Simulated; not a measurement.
# EuGe2: parallel and opposed starts

Does EuGe2 prefer parallel or opposed moments?

Method: PBEsol with U = 6 eV on Eu f; plane-wave spin-polarised DFT, collinear, default PAW files, self-consistent single point.

In doubt: couplings from runs with rigid moments are approximate, which bears on exchange couplings and what follows from them.

## Step 1: The structure

It takes space group P-3m1 (No. 164, trigonal). The conventional cell has a = 4.358 Å, b = 4.358 Å, c = 4.291 Å, α = 90.00°, β = 90.00°, γ = 120.00°. Nearest to Eu lie 12 Ge at 3.26 to 3.35 Å. Nearest to Ge lie 3 Ge at 2.52 Å and 6 Eu at 3.26 to 3.35 Å. Farther neighbours are not listed.

As a file:

```cif
data_structure
_symmetry_space_group_name_H-M 'P-3m1'
_symmetry_Int_Tables_number 164
_cell_length_a 4.3583
_cell_length_b 4.3583
_cell_length_c 4.2906
_cell_angle_alpha 90.000
_cell_angle_beta 90.000
_cell_angle_gamma 120.000
_cell_volume 70.58
loop_
_atom_site_label
_atom_site_type_symbol
_atom_site_symmetry_multiplicity
_atom_site_Wyckoff_symbol
_atom_site_fract_x
_atom_site_fract_y
_atom_site_fract_z
_atom_site_occupancy
Eu1 Eu 1 a 0.00000 0.00000 0.00000 1
Ge1 Ge 2 d 0.66667 0.33333 0.51573 1
```

## Step 2: Start 1: ferro +

The first start has every moment pointing the same way.

Contents of input.yaml:

```yaml
crystal:
  lattice:
    - [4.3582518841, 0.0, 0.0]
    - [-2.179125942, 3.7743568477, 0.0]
    - [0.0, 0.0, 4.29062733]
  atoms:
    - { symbol: Eu, position: [0.0, 0.0, 0.0], spin: 7.0 }
    - { symbol: Ge, position: [0.66666667, 0.33333333, 0.51573293] }
    - { symbol: Ge, position: [0.33333333, 0.66666667, 0.48426707] }
magnetization:
  spin_polarized: true
kpoints:
  mp_grid: { grid: [10, 10, 10] }
hamiltonian:
  xc: pbesol
  hubbard: { sites: [{ species: Eu, l: f, u_eff: 6.0 }] }
scf:
  occupations: { method: fermi_dirac, width: 0.05 }
  lower_state_search: "off"
checkpoint:
  write: ground.run
  compress: false
  write_wavefunctions: false
  write_every: 100000
```

The run is started by

```sh
dft run input.yaml --threads 2 --pin off --max-ram 5120MiB --backend cpu --events-out ev --progress --plain --runs-dir out
```

Numbers of over 12 decimals in the logs are rounded to 6 here.

Log:

```text
Eu: projections on atomic orbitals take those of the free atom [Kr 4d10] 4f7 5s2 5p6 5d0 6s2, of charge +0.00 (hamiltonian.pseudopotentials.projection_atoms); the dataset's partial waves leave at most 1.0e-3 of an orbital's norm unspanned inside its sphere
Ge: projections on atomic orbitals take those of the free atom [Ar] 3d10 4s2 4p2, of charge +0.00 (hamiltonian.pseudopotentials.projection_atoms); the dataset's partial waves leave at most 1.2e-6 of an orbital's norm unspanned inside its sphere
Engine: dft, aarch64-unknown-linux-gnu
Pseudopotentials: kind: paw
Pseudopotential: Eu, paw, valence charge 17, recommended cutoff 420 eV (normal), Eu.paw
Pseudopotential: Ge, paw, valence charge 14, recommended cutoff 420 eV (normal), Ge.paw
Functional definition: PBEsol
  exchange = pbesol_x
  correlation = pbesol_c
Crystal: 3 atoms, lattice volume = 70.579 Å³
Basis set: ecut = 420 eV, 1377 PW (Γ)
Bands: 32, of which v1, the nominal top of the filled ones, is band 23 counted from 1 (22 counted from 0)
Symmetry: 12 space group operations
Space group: P-3m1 (ITA 164), of the structure as read, at distance tolerance 4.1e-5 Å
Magnetic group: BNS 164.85 (UNI 1315), of the structure as read, at distance tolerance 4.1e-5 Å
k-points: 116 of 1000
Non-local potential: Eu, projectors of the file, l = 0: 3, l = 1: 2, l = 2: 2, l = 3: 3
Non-local potential: Ge, projectors of the file, l = 0: 2, l = 1: 2, l = 2: 3, l = 3: 1
PAW form: soft (Blöchl's): semilocal exchange-correlation on the pseudo side does not see the compensation charge
PAW frozen core: Eu, regenerated for the run's functional, and the local potential with it (the file was generated under x = pbe(κ = 0.804, μ = 0.219515), c = pbe(β = 0.066725))
PAW frozen core: Ge, regenerated for the run's functional, and the local potential with it (the file was generated under x = pbe(κ = 0.804, μ = 0.219515), c = pbe(β = 0.066725))
PAW one-centre angular grid: Eu, 590 points (default); XC on 64 Gauss nodes
PAW one-centre angular grid: Ge, 590 points (default); XC on 64 Gauss nodes
Initial density: superposition of atomic densities (chi_scale 0.1, normalization cell)
Starting moments: Σ|m| = 7 μB on 1 of 3 sites
Initial wavefunctions: pseudopotential atomic-orbital guess
Functional: x = pbesol(κ = 0.804, μ = 0.123457), c = pbesol(β = 0.046)
SCF iter   1: F=—  HF=-17170.845516 eV  |F-HF|=—  |Δ(HF+E_count)|=         —  Δρ=2.42e-1 (↑2.42e-1 ↓1.84e-1)  dr2=2.45e0  dr2_m=2.93e1  M=7.408 μB ∫|m|=7.461 μB  β_m=1.00  ethr=3.10e-3  ⟨swp⟩=6.4  Hψ=30083  notcnv=0  defer=16
preconditioner: auto → Kerker (q_TF=auto, 2.531 Å⁻¹)  [metal: Δε(μ)=0.010 eV  Ē_g=19.267 eV  σ=0.050 eV  W_gap=0.05  n_scr=20 (ndim 8)  ℏωp=29.0 eV  f_vac=0.000  D(μ)=1.57/eV (n_scr^D=8)]
spin=Collinear: Kerker preconditioning applied to the charge; magnetization (m = ρ↑ − ρ↓) channel mixes plain (no charge-response kernel on spin).
SCF iter   2: F=—  HF=-17163.302152 eV  |F-HF|=—  |Δ(HF+E_count)|=    7.54e0  Δρ=4.19e-2 (↑4.19e-2 ↓1.95e-2)  dr2=5.49e-1  dr2_m=5.42e-1  M=7.173 μB ∫|m|=7.259 μB  β_m=1.00  ethr=3.10e-3  ⟨swp⟩=3.1  Hψ=19774  notcnv=0  defer=550
SCF iter   3: F=—  HF=-17167.645392 eV  |F-HF|=—  |Δ(HF+E_count)|=    4.34e0  Δρ=9.86e-3 (↑9.86e-3 ↓6.59e-3)  dr2=1.51e-1  dr2_m=9.32e-3  M=7.095 μB ∫|m|=7.175 μB  β_m=1.00  ethr=1.22e-3  ⟨swp⟩=3.5  Hψ=17993  notcnv=0  defer=735
SCF iter   4: F=—  HF=-17169.155862 eV  |F-HF|=—  |Δ(HF+E_count)|=    1.51e0  Δρ=9.71e-3 (↑9.71e-3 ↓1.83e-3)  dr2=4.05e-2  dr2_m=1.67e-2  M=7.053 μB ∫|m|=7.132 μB  β_m=0.30  ethr=3.35e-4  ⟨swp⟩=4.0  Hψ=15479  notcnv=0  defer=738
SCF iter   5: F=—  HF=-17171.461671 eV  |F-HF|=—  |Δ(HF+E_count)|=    2.31e0  Δρ=5.43e-3 (↑4.59e-3 ↓5.43e-3)  dr2=5.62e-2  dr2_m=1.51e-3  M=7.078 μB ∫|m|=7.154 μB  β_m=1.00  ethr=9.00e-5  ⟨swp⟩=3.7  Hψ=19892  notcnv=0  defer=740
SCF iter   6: F=—  HF=-17172.185318 eV  |F-HF|=—  |Δ(HF+E_count)|=   7.24e-1  Δρ=2.37e-3 (↑1.23e-3 ↓2.37e-3)  dr2=4.58e-3  dr2_m=5.26e-4  M=7.059 μB ∫|m|=7.136 μB  β_m=1.00  ethr=9.00e-5  ⟨swp⟩=2.9  Hψ=14396  notcnv=0  defer=727
SCF iter   7: F=—  HF=-17172.508820 eV  |F-HF|=—  |Δ(HF+E_count)|=   3.24e-1  Δρ=1.22e-3 (↑6.58e-4 ↓1.22e-3)  dr2=3.98e-4  dr2_m=4.35e-4  M=7.055 μB ∫|m|=7.133 μB  β_m=1.00  ethr=1.02e-5  ⟨swp⟩=2.5  Hψ=15158  notcnv=0  defer=719
SCF iter   8: F=—  HF=-17172.633157 eV  |F-HF|=—  |Δ(HF+E_count)|=   1.24e-1  Δρ=7.45e-4 (↑7.45e-4 ↓6.72e-4)  dr2=6.21e-4  dr2_m=7.59e-5  M=7.057 μB ∫|m|=7.136 μB  β_m=0.30  ethr=8.85e-7  ⟨swp⟩=2.5  Hψ=14697  notcnv=0  defer=719
Mixer restart at iter 8: flushing history
spin-set hold released at iteration 8 (site moments contracting): the magnetisation degrees of freedom join the quasi-Newton model from the next iteration; the mixer history was flushed
SCF iter   9: F=—  HF=-17172.685627 eV  |F-HF|=—  |Δ(HF+E_count)|=   5.25e-2  Δρ=7.88e-4 (↑4.12e-4 ↓7.88e-4)  dr2=2.90e-4  dr2_m=1.38e-4  M=7.056 μB ∫|m|=7.136 μB  β_m=0.63  ethr=8.85e-7  ⟨swp⟩=2.1  Hψ=12682  notcnv=0  defer=719
SCF iter  10: F=—  HF=-17172.737950 eV  |F-HF|=—  |Δ(HF+E_count)|=   5.23e-2  Δρ=4.38e-4 (↑2.90e-4 ↓4.38e-4)  dr2=3.15e-5  dr2_m=8.29e-5  M=7.055 μB ∫|m|=7.135 μB  β_m=0.76  ethr=6.44e-7  ⟨swp⟩=3.0  Hψ=17099  notcnv=0  defer=719
SCF iter  11: F=—  HF=-17172.738092 eV  |F-HF|=—  |Δ(HF+E_count)|=   1.42e-4  Δρ=3.89e-4 (↑3.89e-4 ↓1.07e-4)  dr2=4.65e-5  dr2_m=3.91e-5  M=7.054 μB ∫|m|=7.134 μB  β_m=0.73  ethr=7.00e-8  ⟨swp⟩=2.0  Hψ=12301  notcnv=0  defer=717
SCF iter  12: F=—  HF=-17172.738079 eV  |F-HF|=—  |Δ(HF+E_count)|=   1.36e-5  Δρ=4.93e-5 (↑3.41e-5 ↓4.93e-5)  dr2=4.15e-6  dr2_m=3.42e-7  M=7.055 μB ∫|m|=7.135 μB  β_m=0.70  ethr=7.00e-8  ⟨swp⟩=2.0  Hψ=12117  notcnv=0  defer=717
SCF iter  13: F=—  HF=-17172.738077 eV  |F-HF|=—  |Δ(HF+E_count)|=   1.27e-6  Δρ=1.74e-5 (↑1.27e-5 ↓1.74e-5)  dr2=6.87e-7  dr2_m=4.21e-8  M=7.055 μB ∫|m|=7.135 μB  β_m=0.85  ethr=9.22e-9  ⟨swp⟩=1.7  Hψ=9958  notcnv=0  defer=717
SCF iter  14: F=—  HF=-17172.738077 eV  |F-HF|=—  |Δ(HF+E_count)|=   1.20e-7  Δρ=6.16e-6 (↑6.16e-6 ↓6.01e-6)  dr2=1.47e-7  dr2_m=1.73e-9  M=7.055 μB ∫|m|=7.135 μB  β_m=0.75  ethr=1.53e-9  ⟨swp⟩=2.0  Hψ=11164  notcnv=0  defer=717
SCF iter  15: F=-17172.738077 eV  HF=-17172.738077 eV  |F-HF|=1.42e-8  |Δ(HF+E_count)|=   5.19e-8  Δρ=2.35e-6 (↑2.19e-6 ↓2.35e-6)  dr2=2.93e-8  dr2_m=1.47e-10  M=7.055 μB ∫|m|=7.135 μB  ethr=2.22e-10  ⟨swp⟩=10.0  Hψ=28249  notcnv=0
SCF 1 converged in 15 iterations: F = -17172.738077 eV  dr2 = 2.93e-8
  greatest PAW one-centre occupation: 1.000 electrons in one spin orbital (limit 2), on the Eu atom at site 0 (counted from 0), in its partial waves of l = 0
SCF converged after 15 iterations
Magnetization: 7.0551 μB (26.0275 up, 18.9725 down)
Absolute magnetization: 7.1344 μB (∫|ρ↑−ρ↓|, with the PAW one-centre terms)
Spin contamination: 0.0270 ħ² per cell (⟨S²⟩ above its minimum at these occupations)
Per-site moments (μB) at R_I (Å): [(6.903268, 1.346087), (-0.014287, 1.039441), (-0.014287, 1.039441)]
Free energy (F): -17172.738077 eV
Harris-Foulkes:  -17172.738077 eV  (|F-HF|=1.42e-8)
Internal energy: -17172.727270 eV  (E = F + TS)
E sigma→0 (E₀):  -17172.732674 eV
Entropy (-TS):   -0.010807 eV (-3.602 meV/atom)
Fermi energy:    11.019181 eV
--- Per-component energies (eV) ---
  E_band       = -238.110184
  E_kinetic    = 575.609026
  E_local      = -6453.407529  (includes V_loc(G=0)·N_el)
  E_nonlocal   = 1318.245083
  E_hartree    = 2762.150590
  E_xc         = -326.640696
  E_vxc        = -332.797263  (∫ρ·V_xc dr)
  E_hubbard    = 0.190129  (on-site DFT+U / exact-exchange correction)
  E_vhub       = -20.489453  (the Hubbard potential's part of the band-sum identity)
  E_paw        = -10245.638388  (= ΣΔE_a)
  E_vpaw       = -849.565798  (= ΣTr[D̂ρ^β])
  E_aug_tail   = 0.000583  (compensation charges beyond the density's cutoff)
  E_ewald      = -4805.658771
  E_core_change = 2.422704  (= ΣΔE_core)
  E_smearing   = -0.010807  (= −TS)
  E_closure    = -0.000000  (closes the sum)
  Σ components = -17172.738077   (vs F -17172.738077, Δ=0.00e0)
Occupation matrices written to <dir>
```

Run time: 30 s. Hardware: 2 threads of Arm Neoverse V1, shared host; peak memory 0.71 GiB; 55 s of CPU time.

Site moment by atom:

```csv
atom,site moment (μB)
Eu1,6.90
Ge2,-0.01
Ge3,-0.01
```

The run ends ferromagnetic, with moments up to 6.90 μB.

## Step 3: Start 2: antiferro q=(0,0,1/2) +−

Wavevectors q are in fractions of the reciprocal vectors of the first cell as typed.

Opposed moments come next; the k mesh has the same density, so that energies compare.

This order needs a doubled cell of 6 atoms.

input.yaml, the sections that differ from step 2:

```yaml
crystal:
  lattice:
    - [4.3582518841, 0.0, 0.0]
    - [-2.179125942, 3.7743568477, 0.0]
    - [0.0, 0.0, 8.58125466]
  atoms:
    - { symbol: Eu, position: [0.0, 0.0, 0.0], spin: 7.0 }
    - { symbol: Eu, position: [0.0, 0.0, 0.5], spin: -7.0 }
    - { symbol: Ge, position: [0.66666667, 0.33333333, 0.257866465] }
    - { symbol: Ge, position: [0.66666667, 0.33333333, 0.757866465] }
    - { symbol: Ge, position: [0.33333333, 0.66666667, 0.242133535] }
    - { symbol: Ge, position: [0.33333333, 0.66666667, 0.742133535] }
kpoints:
  mp_grid: { grid: [10, 10, 5] }
# magnetization, hamiltonian, scf, checkpoint: as in step 2
```

Log:

```text
[...]
Crystal: 6 atoms, lattice volume = 141.158 Å³
Basis set: ecut = 420 eV, 2771 PW (Γ)
Bands: 63, of which v1, the nominal top of the filled ones, is band 45 counted from 1 (44 counted from 0)
[... 1 set-up line left out ...]
[...]
k-points: 58 of 500
[...]
Starting moments: Σ|m| = 14 μB on 2 of 6 sites
Starting magnetic order: antiferromagnet; a translation exchanges its spin sublattices: spin-degenerate at every k-point
[...]
SCF iter   1: F=—  HF=-34341.786924 eV  |F-HF|=—  |Δ(HF+E_count)|=         —  Δρ=2.15e-1 (↑2.15e-1 ↓2.15e-1)  dr2=4.93e0  dr2_m=5.86e1  M=0.000 μB ∫|m|=15.025 μB  β_m=1.00  ethr=3.10e-3  ⟨swp⟩=6.0  Hψ=12850  notcnv=0  defer=92
[...]
SCF iter  15: F=-34345.493681 eV  HF=-34345.493681 eV  |F-HF|=1.80e-8  |Δ(HF+E_count)|=   4.08e-8  Δρ=1.89e-6 (↑1.89e-6 ↓1.89e-6)  dr2=4.17e-8  dr2_m=3.87e-10  M=0.000 μB ∫|m|=14.359 μB  ethr=1.11e-10  ⟨swp⟩=14.6  Hψ=16573  notcnv=0
SCF 1 converged in 15 iterations: F = -34345.493681 eV  dr2 = 4.17e-8
[...]
SCF converged after 15 iterations
Magnetization: 0.0000 μB (45.0000 up, 45.0000 down)
Absolute magnetization: 14.3591 μB (∫|ρ↑−ρ↓|, with the PAW one-centre terms)
[...]
Per-site moments (μB) at R_I (Å): [(6.916841, 1.346087), (-6.916841, 1.346087), (-0.00296827, 1.039441), (0.00296827, 1.039441), (0.00296827, 1.039441), (-0.00296827, 1.039441)]
Free energy (F): -34345.493681 eV
[...]
Internal energy: -34345.470741 eV  (E = F + TS)
E sigma→0 (E₀):  -34345.482211 eV
Entropy (-TS):   -0.022940 eV (-3.823 meV/atom)
Fermi energy:    11.001303 eV
[...]
Occupation matrices written to <dir>
```

It took 33 s on 2 threads; peak memory 1.1 GiB.

Site moment by atom:

```csv
atom,site moment (μB)
Eu1,6.92
Eu2,-6.92
Ge3,0.00
Ge4,0.00
Ge5,0.00
Ge6,0.00
```

The run ends antiferromagnetic, with moments up to 6.92 μB, 2.92 meV an atom below the first run in free energy.

## Step 4: Run 3 (antiferro q=(0,1/2,1/2) +−)

A self-consistent run from these starting moments shows which magnetic state they lead to.

The cell is doubled to 6 atoms to hold this order.

This run holds the same structure in another cell (b 4.358 → 8.717 Å, c 8.581 → 6.116 Å, α 90.0 → 44.6°, β 90.0 → 110.9°).

input.yaml, the sections that differ from step 3:

```yaml
crystal:
  lattice:
    - [4.3582518841, 0.0, 0.0]
    - [-4.358251884, 7.5487136954, 0.0]
    - [-2.179125942, 3.7743568477, 4.29062733]
  atoms:
    - { symbol: Eu, position: [0.0, 0.0, 0.0], spin: 7.0 }
    - { symbol: Eu, position: [0.0, 0.5, 0.0], spin: -7.0 }
    - { symbol: Ge, position: [0.66666667, 0.9088002, 0.51573293] }
    - { symbol: Ge, position: [0.66666667, 0.4088002, 0.51573293] }
    - { symbol: Ge, position: [0.33333333, 0.0911998, 0.48426707] }
    - { symbol: Ge, position: [0.33333333, 0.5911998, 0.48426707] }
kpoints:
  mp_grid: { grid: [10, 5, 10] }
# magnetization, hamiltonian, scf, checkpoint: as in step 3
```

Log:

```text
[...]
Crystal: 6 atoms, lattice volume = 141.158 Å³
Basis set: ecut = 420 eV, 2773 PW (Γ)
Bands: 63, of which v1, the nominal top of the filled ones, is band 45 counted from 1 (44 counted from 0)
Symmetry: 4 space group operations
[...]
k-points: 141 of 500
[...]
Starting moments: Σ|m| = 14 μB on 2 of 6 sites
[...]
Per-site moments (μB) at R_I (Å): [(6.912443, 1.346087), (-6.912443, 1.346087), (-0.00127557, 1.039441), (0.00127557, 1.039441), (-0.00127557, 1.039441), (0.00127557, 1.039441)]
Free energy (F): -34345.483493 eV
[...]
Internal energy: -34345.462428 eV  (E = F + TS)
E sigma→0 (E₀):  -34345.472961 eV
Entropy (-TS):   -0.021065 eV (-3.511 meV/atom)
Fermi energy:    11.023785 eV
[...]
Occupation matrices written to <dir>
[key lines of the parts left out:]
SCF converged after 15 iterations
Magnetization: 0.0000 μB (45.0000 up, 45.0000 down)
```

It took 77 s on 2 threads; peak memory 1.9 GiB.

Site moment by atom:

```csv
atom,site moment (μB)
Eu1,6.91
Eu2,-6.91
Ge3,0.00
Ge4,0.00
Ge5,0.00
Ge6,0.00
```

The run ends antiferromagnetic, with moments up to 6.91 μB, 1.22 meV an atom below the first run in free energy.

## Step 5: Order 4, typed as antiferro q=(0,1/2,0) +−

The density is converged from the given moments; the state reached depends on that start.

The cell is doubled to 6 atoms to hold this order.

This run holds the same structure in another cell (c 6.116 → 4.291 Å, α 44.6 → 90.0°, β 110.9 → 90.0°).

input.yaml, the sections that differ from step 4:

```yaml
crystal:
  lattice:
    - [4.3582518841, 0.0, 0.0]
    - [-4.358251884, 7.5487136954, 0.0]
    - [0.0, 0.0, 4.29062733]
  atoms:
    - { symbol: Eu, position: [0.0, 0.0, 0.0], spin: 7.0 }
    - { symbol: Eu, position: [0.0, 0.5, 0.0], spin: -7.0 }
    - { symbol: Ge, position: [0.66666667, 0.166666665, 0.51573293] }
    - { symbol: Ge, position: [0.66666667, 0.666666665, 0.51573293] }
    - { symbol: Ge, position: [0.33333333, 0.333333335, 0.48426707] }
    - { symbol: Ge, position: [0.33333333, 0.833333335, 0.48426707] }
# magnetization, kpoints, hamiltonian, scf, checkpoint: as in step 4
```

Log:

```text
[...]
Crystal: 6 atoms, lattice volume = 141.158 Å³
Basis set: ecut = 420 eV, 2749 PW (Γ)
Bands: 63, of which v1, the nominal top of the filled ones, is band 45 counted from 1 (44 counted from 0)
[... 1 set-up line left out ...]
[...]
k-points: 156 of 500
[...]
Starting moments: Σ|m| = 14 μB on 2 of 6 sites
[...]
Per-site moments (μB) at R_I (Å): [(6.918452, 1.346087), (-6.918452, 1.346087), (-0.00537433, 1.039441), (0.00537433, 1.039441), (0.00537433, 1.039441), (-0.00537433, 1.039441)]
Free energy (F): -34345.489026 eV
[...]
Internal energy: -34345.467936 eV  (E = F + TS)
E sigma→0 (E₀):  -34345.478481 eV
Entropy (-TS):   -0.021090 eV (-3.515 meV/atom)
Fermi energy:    11.019726 eV
[...]
Occupation matrices written to <dir>
[key lines of the parts left out:]
SCF converged after 15 iterations
Magnetization: 0.0000 μB (45.0000 up, 45.0000 down)
```

The job ended after 88 s (2 threads; peak memory 2.1 GiB).

The run ends antiferromagnetic, with moments up to 6.92 μB, 2.15 meV an atom below the first run in free energy.

## Step 6: The states side by side

Lowest of the starts tried; no proof of the ground state. Ranking, by row:

```csv
typed order,final state,order kept,energy over the lowest (meV an atom),energy (meV a magnetic atom),largest moment (μB),net moment (μB a cell),atoms
"antiferro q=(0,0,1/2) +-",antiferromagnetic,yes,0,0,6.917,0,6
"antiferro q=(0,1/2,0) +-",antiferromagnetic,yes,0.776,2.327,6.918,0,6
"antiferro q=(0,1/2,1/2) +-",antiferromagnetic,yes,1.698,5.094,6.912,0,6
ferro +,ferromagnetic,yes,2.921,8.763,6.903,7.055,3
```

## Step 7: Check by the couplings

Couplings from a run on the lowest state (rigid moments), for some of the shells:

```csv
pair,distance (Å),mean J (meV),range within the shell (meV)
Eu–Eu,4.29,-0.240,0
Eu–Eu,4.36,-0.0613,0
Eu–Eu,6.12,-0.218,0
Eu–Eu,7.55,0.136,0
Eu–Eu,8.58,0.0257,0
Eu–Eu,8.68,-0.0929,0.038
Eu–Eu,8.72,0.0988,0
Eu–Eu,9.62,-0.00143,0
```

With E = −Σ J e·e over ordered pairs, summed pair by pair out to 11.43 Å, the orders cost (meV a magnetic atom):

```csv
typed order,self-consistent,from the couplings
"antiferro q=(0,0,1/2) +-",0.0,0.0
"antiferro q=(0,1/2,0) +-",2.3,3.9
"antiferro q=(0,1/2,1/2) +-",5.1,5.6
ferro +,8.8,8.3
```

## Step 8: What came out

```yaml
lowest_state_found: antiferromagnetic (typed antiferro q=(0,0,1/2) +−)
largest_site_moment_in_that_state: 6.92 μB
net_moment_a_cell_in_that_state: 0 μB
next_state: antiferromagnetic, 2.33 meV a magnetic atom higher
```

In words: Of the runs that finished, the antiferromagnetic state from the start «antiferro q=(0,0,1/2) +−» lies lowest, with moments up to 6.92 μB, 2.3 meV a magnetic atom below the next, another antiferromagnetic state. The moments on Eu change by no more than 1 % between the orders, so they keep their size. The couplings rank the orders as the self-consistent runs do; the largest miss is 1.58 meV, on an order at 2.33 meV. These are free energies at a smearing of 0.05 eV.

Caveats: Only free energies at a smearing of 0.05 eV are compared; with states at the Fermi level the differences shift at zero width. Only the starts of this study were tried, which is no proof of the ground state: further patterns and wavevectors are not in the ranking. The cell is a computed entry of a database, at its computed volume; whether it is the phase that this substance takes at low temperature was not checked, so the results belong to this structure alone. The program's own search for lower states was off in the run that this rests on. The 4f shell is half filled, so it carries no orbital moment to first order.

[Logs and program files are shortened in this print: banners, set-up blocks, solver, clock and traceback lines can be left out without a mark of their own.]

[Logs are printed without paths, hosts, clocks, repeated set-up lines and the standing remarks that a program may print on its own settings, such as how far it seeks lower states.]

[Hosts, paths, dates, database ids (printed as entryN), source tags and the programs' standing remarks are cut or masked in the printed files.]

[Where a cell is said to come from a database of computed structures, the database is the Materials Project.]
